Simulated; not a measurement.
In doubt: masses and optical values from hybrid runs of this build are listed as unsure, which bears on the screening that GW takes from such a start; one-shot GW on d or f shells is unsure, so the values of those runs are not to be relied on.

Rows from a G0W0 calculation on Cs2InAgCl6 (Fm-3m) (G0W0 on HSE06, plane waves, PAW; 4×4×4 mesh, 1573 empty bands, screening to 180 eV, hard PAW files), in eV. Spin-orbit coupling is left out.

| row | k | band | start | Σx | Σc at the solution | Vxc |
| --- | --- | --- | --- | --- | --- | --- |
| A | Γ | c3 | 10.190 | -5.924 | -3.613 | -9.937 |
| B | Γ | c1 | 6.113 | -9.670 | -3.619 | -13.666 |
| C | Γ | c2 | 10.108 | -4.544 | -3.398 | -8.247 |
| D | Γ | v3 | 2.556 | -21.260 | 2.394 | -17.878 |
| E | Γ | v1 | 3.537 | -27.766 | 2.694 | -24.468 |

Work out each quasiparticle level and how far it moved.

The quasiparticle equation reads E = start + Σx + Σc(E) − Vxc.

| row | E (eV) | shift (eV) |
| --- | --- | --- |
| A | 10.589 | +0.399 |
| B | 6.490 | +0.377 |
| C | 10.413 | +0.304 |
| D | 1.569 | −0.987 |
| E | 2.933 | −0.604 |

Limits: not at the basis limit; d shell near the gap, gap tends to lie low; no spin-orbit coupling.

Measured cost: 6.7 min on 1 × NVIDIA GB200 (shared by up to 2 runs) with 16 threads of Arm Neoverse V2, shared host (G0W0, HSE06, Cs2InAgCl6, 10 atoms, k-mesh 4×4×4, cutoff 710 eV, 1573 empty bands, screening cutoff 180 eV, contour deformation).

[Runs of the session that timed out or met a known fault of the program may be left out.]

[Cells called generated may have been cut or substituted from an entry of the Crystallography Open Database or the Materials Project.]

[Hosts, paths, dates, database ids (printed as entryN), source tags and the programs' standing remarks are cut or masked in the printed files.]
